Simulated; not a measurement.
# TiSeS (model structure): what the settings do to the optical spectrum, part 2 of 2

Settings are changed, step by step, from a base run on TiSeS (model structure). The structure is a model built here, which may or may not match a known phase.

DFT, PBE, plane-wave PAW, default files, scalar-relativistic, independent-particle optical response without local fields.

So far. Step 4 (Settings drawn wide): The strongest peak stays at 1.28 eV, at about the same cost.

### 7. Uniaxial strain, x +6.0 %

How does the response follow a deformation of the cell?

File input.yaml:

```yaml
crystal:
  lattice:
    - [3.6812727523, 0.0, 0.0]
    - [-1.8406363762, 3.0076186055, 0.0]
    - [0.0, 0.0, 29.7220332489]
  atoms:
    - { symbol: Se, position: [0.6666666667, 0.3333333333, 0.2691717596] }
    - { symbol: Ti, position: [0.3333333333, 0.6666666667, 0.323954876] }
    - { symbol: S, position: [0.0, 0.0, 0.3690101792] }
  periodic: [true, true, false]
kpoints:
  mp_grid: { grid: [12, 12, 1] }
scf:
  occupations: { method: fermi_dirac, width: 0.1 }
hamiltonian:
  xc: pbe
  pseudopotentials: { kind: paw }
output:
  optics:
    e_range: [0, 10]
    de: 0.05
    sigma: 0.1
    drude_damping: 0.05
    nscf_kmesh: { grid: [20, 20, 1] }
    bands: { spectra_wanted_up_to: 10 }
```

Launch:

```
dft run input.yaml --threads 4 --pin off --max-ram 8192MiB --backend cpu --events-out ev --progress --plain --runs-dir out
```

Numbers of over 12 decimals in the logs are rounded to 6 here.

The program printed:

```text
[...]
Crystal: 3 atoms, lattice volume = 329.078 Å³
Basis set: ecut = 420 eV, 6387 PW (Γ)
Bands: 21, of which v1, the nominal top of the filled ones, is band 17 counted from 1 (16 counted from 0)
[...]
k-points: 43 of 144 (time reversal used)
[...]
SCF 1 converged in 11 iterations: F = -8874.383225 eV  dr2 = 1.50e-12
[...]
SCF converged after 11 iterations
Free energy (F): -8874.383225 eV
[...]
Fermi energy:    -5.617270 eV
[...]
(head of the table of spectra)
# intraband_term = drude
# n_periodic_directions = 2
[...]
# eps1_interband_at_0_completed(xx yy zz) = 7.715495 11.846802 2.553284
# k_sum = mesh_cells
# eps2_relative_error = 0.0007
# drude_weight_relative_error = 0.0080
# eps1_interband_at_0_relative_error = 0.0037
# f_sum_interband_n_eff(xx yy zz) = 17.410853 17.421851 17.619835
# f_sum_interband_n_eff_momentum_only(xx yy zz) = 17.133674 17.105939 17.343082
# fermi_ev = -5.616513
# fermi_mp_grid = 20 20 1
# fermi_mp_shift = 0 0 0
# occupation_method = fermi_dirac
# smearing_width_ev = 1e-1
# drude_damping_ev = 5e-2
[...]
# drude_plasma_energy_ev(xx yy zz) = 0.854539 0.915598 0.000000
# f_sum_intraband_n_eff(xx yy zz) = 0.174280 0.200076 0.000000
# f_sum_n_eff(xx yy zz) = 17.585133 17.621927 17.619835 of n_electrons = 34.000000
```

Wall time 2.8 min (4 threads of AMD EPYC 7R43, shared host); peak memory 3.2 GiB; 11 min of CPU time.

Numbers from this step:

```
strongest absorbance peak                           : 3.500 eV
peak absorbance                                     : 16.37 %
spectra valid up to                                 : 15.34 eV
program's estimate of the k-sum error in Im epsilon : 0.07 %
electrons in the f-sum                              : 17.59
```

The atoms keep their fractional positions in the strained cell; they aren't relaxed. Bands touch or overlap by little at this level, so the carriers are few and their weight hangs on smearing, mesh and functional.

The strongest peak, at 1.28 eV before, now lies at 3.50 eV, at 2.1 times the base run's time.

### 8. Coarser mesh, 9×9×1

A change of the response mesh tests the sum over the zone.

input.yaml, the sections that differ from step 7:

```yaml
crystal:
  lattice:
    - [3.472898823, 0.0, 0.0]
    - [-1.7364494115, 3.0076186055, 0.0]
    - [0.0, 0.0, 29.7220332489]
  atoms:
    - { symbol: Se, position: [0.6666666667, 0.3333333333, 0.2691717596] }
    - { symbol: Ti, position: [0.3333333333, 0.6666666667, 0.323954876] }
    - { symbol: S, position: [0.0, 0.0, 0.3690101792] }
  periodic: [true, true, false]
output:
  optics:
    e_range: [0, 10]
    de: 0.05
    sigma: 0.1
    drude_damping: 0.05
    nscf_kmesh: { grid: [9, 9, 1] }
    bands: { spectra_wanted_up_to: 10 }
# kpoints, scf, hamiltonian: as in step 7
```

The program printed:

```text
[...]
Crystal: 3 atoms, lattice volume = 310.451 Å³
Basis set: ecut = 420 eV, 6045 PW (Γ)
Bands: 21, of which v1, the nominal top of the filled ones, is band 17 counted from 1 (16 counted from 0)
[...]
k-points: 19 of 144 (time reversal used)
[...]
SCF 1 converged in 11 iterations: F = -8874.475949 eV  dr2 = 2.42e-12
[...]
SCF converged after 11 iterations
Free energy (F): -8874.475949 eV
[...]
Fermi energy:    -5.509281 eV
[...]
(head of the table of spectra)
# intraband_term = drude
# n_periodic_directions = 2
[...]
# eps1_interband_at_0_completed(xx yy zz) = 13.600033 13.600033 2.586995
# k_sum = mesh_cells
# eps2_relative_error = 0.0012
# drude_weight_relative_error = 0.0014
# eps1_interband_at_0_relative_error = 0.0039
# f_sum_interband_n_eff(xx yy zz) = 17.428948 17.428948 17.731684
# f_sum_interband_n_eff_momentum_only(xx yy zz) = 17.107747 17.107747 17.447049
# fermi_ev = -5.498431
# fermi_mp_grid = 9 9 1
# fermi_mp_shift = 0 0 0
# occupation_method = fermi_dirac
# smearing_width_ev = 1e-1
# drude_damping_ev = 5e-2
[...]
# drude_plasma_energy_ev(xx yy zz) = 1.121810 1.121810 0.000000
# f_sum_intraband_n_eff(xx yy zz) = 0.283346 0.283346 0.000000
# f_sum_n_eff(xx yy zz) = 17.712294 17.712294 17.731684 of n_electrons = 34.000000
```

Run time: 37 s. Hardware: 4 threads; peak memory 1.5 GiB; 2.3 min of CPU time.

Read-outs, printed or worked out from the files:

```
strongest absorbance peak                           : 1.278 eV
peak absorbance                                     : 18.37 %
spectra valid up to                                 : 15.88 eV
program's estimate of the k-sum error in Im epsilon : 0.12 %
electrons in the f-sum                              : 17.71
```

The absorbance of the free sheet has structure finer than the step of the table below, so its rows give means over 0.25 eV, whole bins alone (the curve runs from 0.3 to 10 eV). Peaks (eV: height): base run 1.300: 18.1, 3.850: 16.4, 5.500: 10.9, 7.650: 8.51; coarser mesh, 9×9×1 1.300: 18.1, 3.850: 16.4, 5.500: 10.9, 7.650: 8.51.

The runs together. The absorbance of the free sheet by photon energy; means over each step:

| photon energy (eV) | base run (%) | coarser mesh, 9×9×1 (%) |
| --- | --- | --- |
| 0.50 | 1.55 | 1.54 |
| 0.75 | 3.41 | 3.40 |
| 1.00 | 6.16 | 6.16 |
| 1.25 | 15.3 | 15.3 |
| 1.50 | 9.03 | 9.03 |
| 1.75 | 4.60 | 4.61 |
| 2.00 | 3.58 | 3.58 |
| 2.25 | 4.10 | 4.10 |
| 2.50 | 6.21 | 6.22 |
| 2.75 | 6.27 | 6.27 |
| 3.00 | 5.85 | 5.85 |
| 3.25 | 7.40 | 7.40 |
| 3.50 | 8.19 | 8.19 |
| 3.75 | 12.7 | 12.7 |
| 4.00 | 13.8 | 13.8 |
| 4.25 | 13.0 | 13.0 |
| 4.50 | 13.0 | 13.0 |
| 4.75 | 12.5 | 12.5 |
| 5.00 | 9.51 | 9.51 |
| 5.25 | 6.81 | 6.81 |
| 5.50 | 9.62 | 9.62 |
| 5.75 | 6.80 | 6.80 |
| 6.00 | 5.54 | 5.54 |
| 6.25 | 4.46 | 4.47 |
| 6.50 | 4.27 | 4.27 |
| 6.75 | 2.86 | 2.86 |
| 7.00 | 3.26 | 3.26 |
| 7.25 | 4.31 | 4.31 |
| 7.50 | 6.66 | 6.66 |
| 7.75 | 7.52 | 7.51 |
| 8.00 | 5.96 | 5.96 |
| 8.25 | 6.10 | 6.10 |
| 8.50 | 7.59 | 7.58 |
| 8.75 | 10.9 | 10.9 |
| 9.00 | 10.9 | 10.9 |
| 9.25 | 11.1 | 11.1 |
| 9.50 | 11.3 | 11.3 |
| 9.75 | 11.4 | 11.4 |

The strongest peak stays at 1.28 eV, in 45 % of the base run's time.

### 9. Results

| Item | Value |
| --- | --- |
| strongest absorbance peak | 1.28 eV |
| peak absorbance | 18.4 % |

In words: In the base run the highest peak of the absorbance, the carriers’ rise at the lowest energies apart, is 18.4 % of normally incident light, at 1.28 eV (E ∥ x, up to 10 eV). The carriers' damping of 0.05 eV is typed, not computed; it shapes the response at the lowest energies. The run has no spin polarisation; magnetic order or correlation, untested here, could change the spectrum. In the base run the cell is 29.7 Å high, and the in-plane polarisability is (ε − 1) times that height over 4π; a run in another cell uses its own height. The Fermi-Dirac width of 0.1 eV acts as an electron temperature of 1200 K in the carriers' term.

[Logs are printed without paths, hosts, clocks, repeated set-up lines and the standing remarks that a program may print on its own settings, such as how far it seeks lower states.]

[Hosts, paths, dates, database ids (printed as entryN), source tags and the programs' standing remarks are cut or masked in the printed files.]
